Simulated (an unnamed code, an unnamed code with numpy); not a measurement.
# SiO2: Seebeck coefficient, 600 K against p-type doping, fitted and tested on a withheld row

System: SiO2, 3 Si and 6 O in the cell, space group P3_121. Cell as run: a = 4.950, b = 4.950, c = 5.442 Å, angles 90.0, 90.0, 120.0°, 9 atoms. From the study “SiO2: band edges, effective masses and transport”.

Method: DFT PBEsol, scalar-relativistic, plane waves, PAW; PAW set soft_1 (unnamed code). Settings shared by all rows: cutoff 600 eV. Semilocal functionals usually give gaps that are too small, and light masses that are too light along with them.

Boltzmann transport in rigid bands with a constant relaxation time, without phonon drag. Mean of the diagonal.

The table, with one value held back:

| p-type doping (cm⁻³) | Seebeck coefficient, 600 K (μV/K) |
| --- | --- |
| 1.000e17 | 1062.6 |
| 1.000e18 | 864.2 |
| 3.000e18 | 769.5 |
| 1.000e19 | 665.7 |
| 3.000e19 | 571.0 |
| 1.000e20 | 467.2 |
| 3.000e20 | 372.3 |
| 1.000e21 | ? |

**Question.** What Seebeck coefficient, 600 K should the row at p-type doping = 1.000e21 cm⁻³ hold? Fit a suitable law to the other rows.

**Law.** For a non-degenerate semiconductor the Seebeck coefficient moves by (k/e) ln 10 = 198 μV/K for each decade of carriers, a straight line in log10 n. Only rows with |S| over 200 μV/K (a picked bound, near the onset of degeneracy) and past any maximum of |S| are used. In symbols, S = c0 + c1 log10 n, with Seebeck coefficient, 600 K in μV/K.

**Fit.** Least squares on 7 rows: the means are 18.9187 for log10 n and 681.786 for the value; the sums about the means are Sxx = 8.63634 and Sxy = -1714.46. So c1 = Sxy/Sxx = -198.517 and c0 = 681.786 − c1 × 18.9187 = 4437.47.

| p-type doping (cm⁻³) | log10 n | computed | fit | computed − fit |
| --- | --- | --- | --- | --- |
| 1.000e17 | 17 | 1062.6 | 1062.68 | -0.08 |
| 1.000e18 | 18 | 864.2 | 864.16 | 0.04 |
| 3.000e18 | 18.477 | 769.5 | 769.47 | 0.03 |
| 1.000e19 | 19 | 665.7 | 665.65 | 0.05 |
| 3.000e19 | 19.477 | 571.0 | 570.95 | 0.05 |
| 1.000e20 | 20 | 467.2 | 467.13 | 0.07 |
| 3.000e20 | 20.477 | 372.3 | 372.44 | -0.14 |

The slope is -199 μV/K a decade, 100 % of the non-degenerate 198.

**Prediction.** At p-type doping = 1.000e21 cm⁻³, log10 n = 21, so the law predicts 268.61 μV/K. The computed value is 267.9 μV/K, 0.71 below the prediction (0.3 % of it). The row lies beyond the fitted rows, so this is an extrapolation. The miss is 9.8 times the rms residual of the fit, 0.07.

Measured cost of this study's runs, whether or not they are used above (unnamed code, PBEsol, SiO2, 9 atoms, k-mesh 6×6×4, cutoff 600 eV), all on 4 threads of Arm Neoverse V2, shared host:

| run | dense mesh | runs | wall time |
| --- | --- | --- | --- |
| SCF | – | 1 | 3 s |
| cell relaxation | – | 2 | 6.4 to 20 s each |
| SCF, dense-mesh levels and bands, from a saved state | 12×12×8 | 1 | 24 s |
| SCF and states at listed k-points, from a saved state | – | 3 | 5.2 to 24 s each |

Each time is that of one step. Some steps read the files of earlier runs, which need not all be listed here.

[Hosts, paths, dates, database ids (printed as entryN), source tags and the programs' standing remarks are cut or masked in the printed files.]
